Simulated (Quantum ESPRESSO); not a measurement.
# Magnetic state of TbN from several starts, part 2 of 2

Does TbN prefer parallel or opposed moments, or none?

Quantum ESPRESSO 7.5; PBE with U = 3.6 eV on Tb f (atomic projectors); plane waves with SSSP 1.3 efficiency PBE potentials, no spin-orbit coupling.

So far, absolute magnetization (μB): step 2 (start 1: ferro +) 6.18.

### 4. Start 3: antiferro q=(0,0,1/2) +−

This order needs a doubled cell of 4 atoms.

Contents of pw.in:

```
&CONTROL
  calculation = 'scf'
  prefix = 'pwscf'
  outdir = './tmp'
  pseudo_dir = './pseudo'
  disk_io = 'nowf'
/
&SYSTEM
  ibrav = 0
  celldm(1) = 8
  nat = 4
  ntyp = 3
  ecutwfc = 60
  ecutrho = 480
  nbnd = 33
  occupations = 'smearing'
  smearing = 'fd'
  degauss = 0.00999582
  nspin = 2
  starting_magnetization(1) = 0.3158
  starting_magnetization(2) = -0.3158
  starting_magnetization(3) = 0
/
&ELECTRONS
  conv_thr = 8d-09
  electron_maxstep = 150
  mixing_beta = 0.3
/
ATOMIC_SPECIES
Tb1   158.9254 Tb.paw.z_19.atompaw.wentzcovitch.v1.2.upf
Tb2   158.9254 Tb.paw.z_19.atompaw.wentzcovitch.v1.2.upf
N      14.0070 N.pbe-n-radius_5.UPF
CELL_PARAMETERS alat
   0.0000000000000    0.5826261857987    0.5826261857987
   0.5826261857987    0.0000000000000    0.5826261857987
   1.1652523715974    1.1652523715974    0.0000000000000
ATOMIC_POSITIONS crystal
Tb1     0.0000000000    0.0000000000    0.0000000000
Tb2     0.0000000000    0.0000000000    0.5000000000
N       0.5000000000    0.5000000000    0.2500000000
N       0.5000000000    0.5000000000    0.7500000000
K_POINTS automatic
8 8 4 0 0 0
HUBBARD {atomic}
U Tb1-4f 3.6000
U Tb2-4f 3.6000
```

Run with:

```bash
$ OMP_NUM_THREADS=1 mpirun -n 2 pw.x -nk 2 -in pw.in > pw.out
```

What it wrote:

```text
     [... lines left out ...]
Program PWSCF v.7.5 starts
     [... lines left out ...]
     number of atoms/cell      =            4
     [... lines left out ...]
     number of electrons       =        48.00
     number of Kohn-Sham states=           33
     kinetic-energy cutoff     =      60.0000  Ry
     charge density cutoff     =     480.0000  Ry
     scf convergence threshold =      8.0E-09
     [... lines left out ...]
     12 Sym. Ops., with inversion, found
     [... lines left out ...]
     number of k points=    35  Fermi-Dirac smearing, width (Ry)=  0.0100
     [... lines left out ...]
     iteration #150     ecut=    60.00 Ry     beta= 0.30
     [... lines left out ...]
     estimated scf accuracy    <       0.00001506 Ry
     total magnetization       =    -0.00 Bohr mag/cell
     absolute magnetization    =    12.39 Bohr mag/cell
     [... lines left out ...]
     convergence NOT achieved after 150 iterations: stopping
[key lines of the parts left out:]
total energy              =   -1498.24423561 Ry
```

Run time: 26 min. Hardware: 2 MPI ranks of Arm Neoverse V2, shared host; peak memory 1 GiB.

Residual by cycle:

cycle, log10 residual and a bar from the least value:
```
        1        1.5 ##############################
       15       -0.8 #################
       28       -0.9 ################
       42       -2.9 #####
       55       -1.9 ###########
       69       -3.2 ###
       82       -3.4 ##
       96       -3.5 #
      109       -1.7 ############
      123       -2.4 ########
      136       -3.7 
      150       -3.7
```

The run stopped without converging, so none of its numbers is a property of the system.

After 150 cycles the residual stands at 2.0e-4, against 1.8e-4 at cycle 76 and a least value of 1.5e-4. The cap of 150 cycles in the input ended the loop.

### 5. Run 4, typed as no spin polarisation

Contents of pw.in:

```
&CONTROL
  calculation = 'scf'
  prefix = 'pwscf'
  outdir = './tmp'
  pseudo_dir = './pseudo'
  disk_io = 'nowf'
/
&SYSTEM
  ibrav = 0
  celldm(1) = 8
  nat = 2
  ntyp = 2
  ecutwfc = 60
  ecutrho = 480
  nbnd = 19
  occupations = 'smearing'
  smearing = 'fd'
  degauss = 0.00999582
/
&ELECTRONS
  conv_thr = 4d-09
  electron_maxstep = 150
  mixing_beta = 0.3
/
ATOMIC_SPECIES
Tb    158.9254 Tb.paw.z_19.atompaw.wentzcovitch.v1.2.upf
N      14.0070 N.pbe-n-radius_5.UPF
CELL_PARAMETERS alat
   0.0000000000000    0.5826261857987    0.5826261857987
   0.5826261857987    0.0000000000000    0.5826261857987
   0.5826261857987    0.5826261857987    0.0000000000000
ATOMIC_POSITIONS crystal
Tb      0.0000000000    0.0000000000    0.0000000000
N       0.5000000000    0.5000000000    0.5000000000
K_POINTS automatic
8 8 8 0 0 0
HUBBARD {atomic}
U Tb-4f 3.6000
```

What it wrote:

```text
     [... lines left out ...]
Program PWSCF v.7.5 starts
     [... lines left out ...]
     number of atoms/cell      =            2
     [... lines left out ...]
     number of electrons       =        24.00
     number of Kohn-Sham states=           19
     kinetic-energy cutoff     =      60.0000  Ry
     charge density cutoff     =     480.0000  Ry
     scf convergence threshold =      4.0E-09
     [... lines left out ...]
     48 Sym. Ops., with inversion, found
     [... lines left out ...]
     number of k points=    29  Fermi-Dirac smearing, width (Ry)=  0.0100
     [... lines left out ...]
     iteration # 22     ecut=    60.00 Ry     beta= 0.30
     [... lines left out ...]
     Tr[ns(  1)] =   8.48667
     [... lines left out ...]
     the Fermi energy is    14.6737 ev
!    total energy              =    -748.39353526 Ry
     estimated scf accuracy    <          7.7E-10 Ry
     smearing contrib. (-TS)   =      -0.07668703 Ry
     [... lines left out ...]
     convergence has been achieved in  22 iterations
```

Elapsed: 35 s, on 2 MPI ranks; peak memory 0.49 GiB; 70 s of CPU time.

This step gave:

```
smearing term TS : 1.043 eV
final state      : non-magnetic (no spin polarisation)
```

### 6. Ranking

An order is kept where moments of 0.15 μB or more survive with the typed signs; meshes match where a doubled cell samples the same k points as the first cell.

Orders:

```
                     start        final state  typed order kept  energy over the lowest (meV a seeded atom)  largest site moment (μB)  net moment (μB a cell of the first run)  mesh matched  CPU time (s)
                   ferro +      ferromagnetic               yes                                       373.9                     6.076                                    6.146           yes           102
antiferro q=(0,1/2,1/2) +-  antiferromagnetic               yes                                           0                     6.098                                  0.08006           yes          1340
      no spin polarisation       non-magnetic                 -                                       10237                         0                                        0           yes         69.84
```

### 7. Fillings of the first corrected shells

```
                     start  type  spin                         occupation numbers
                   ferro +    Tb    up  1.000 1.000 1.000 1.000 1.000 1.000 1.000
                   ferro +    Tb  down  0.010 0.010 0.010 0.171 0.254 0.254 0.254
antiferro q=(0,1/2,1/2) +-   Tb1    up  0.998 0.999 0.999 1.000 1.000 1.000 1.000
antiferro q=(0,1/2,1/2) +-   Tb1  down  0.003 0.007 0.007 0.009 0.023 0.023 0.980
antiferro q=(0,1/2,1/2) +-   Tb2    up  0.012 0.012 0.012 0.172 0.246 0.246 0.249
antiferro q=(0,1/2,1/2) +-   Tb2  down  1.000 1.000 1.000 1.000 1.000 1.000 1.000
```

### 8. What came out

```json
{
  "moments, largest by run": "6.08, 6.10, 0 μB",
  "spread of the energies of the runs with moments": "374 meV a seeded atom"
}
```

In words: Under a U these runs seem to end in unlike orbital states: the fillings of their corrected shells differ, or their energies lie too far apart for exchange alone. The differences are then no exchange energies, and the ranking says little of the magnetic order. Seeding all runs from one set of occupation matrices is the usual remedy. Open 4f shells have many stationary orbital fillings, so the state need not be the lowest, and spin-only moments miss the orbital part. Energies are free energies at an electronic temperature of 1580 K, which lowers moments and differences where the moments are itinerant.

[Logs and program files are shortened in this print: banners, set-up blocks, solver, clock and traceback lines can be left out without a mark of their own.]

[Logs are printed without paths, hosts, clocks, repeated set-up lines and the standing remarks that a program may print on its own settings, such as how far it seeks lower states.]

[Hosts, paths, dates, database ids (printed as entryN), source tags and the programs' standing remarks are cut or masked in the printed files.]

[Where a cell is said to come from a database of computed structures, the database is the Materials Project.]
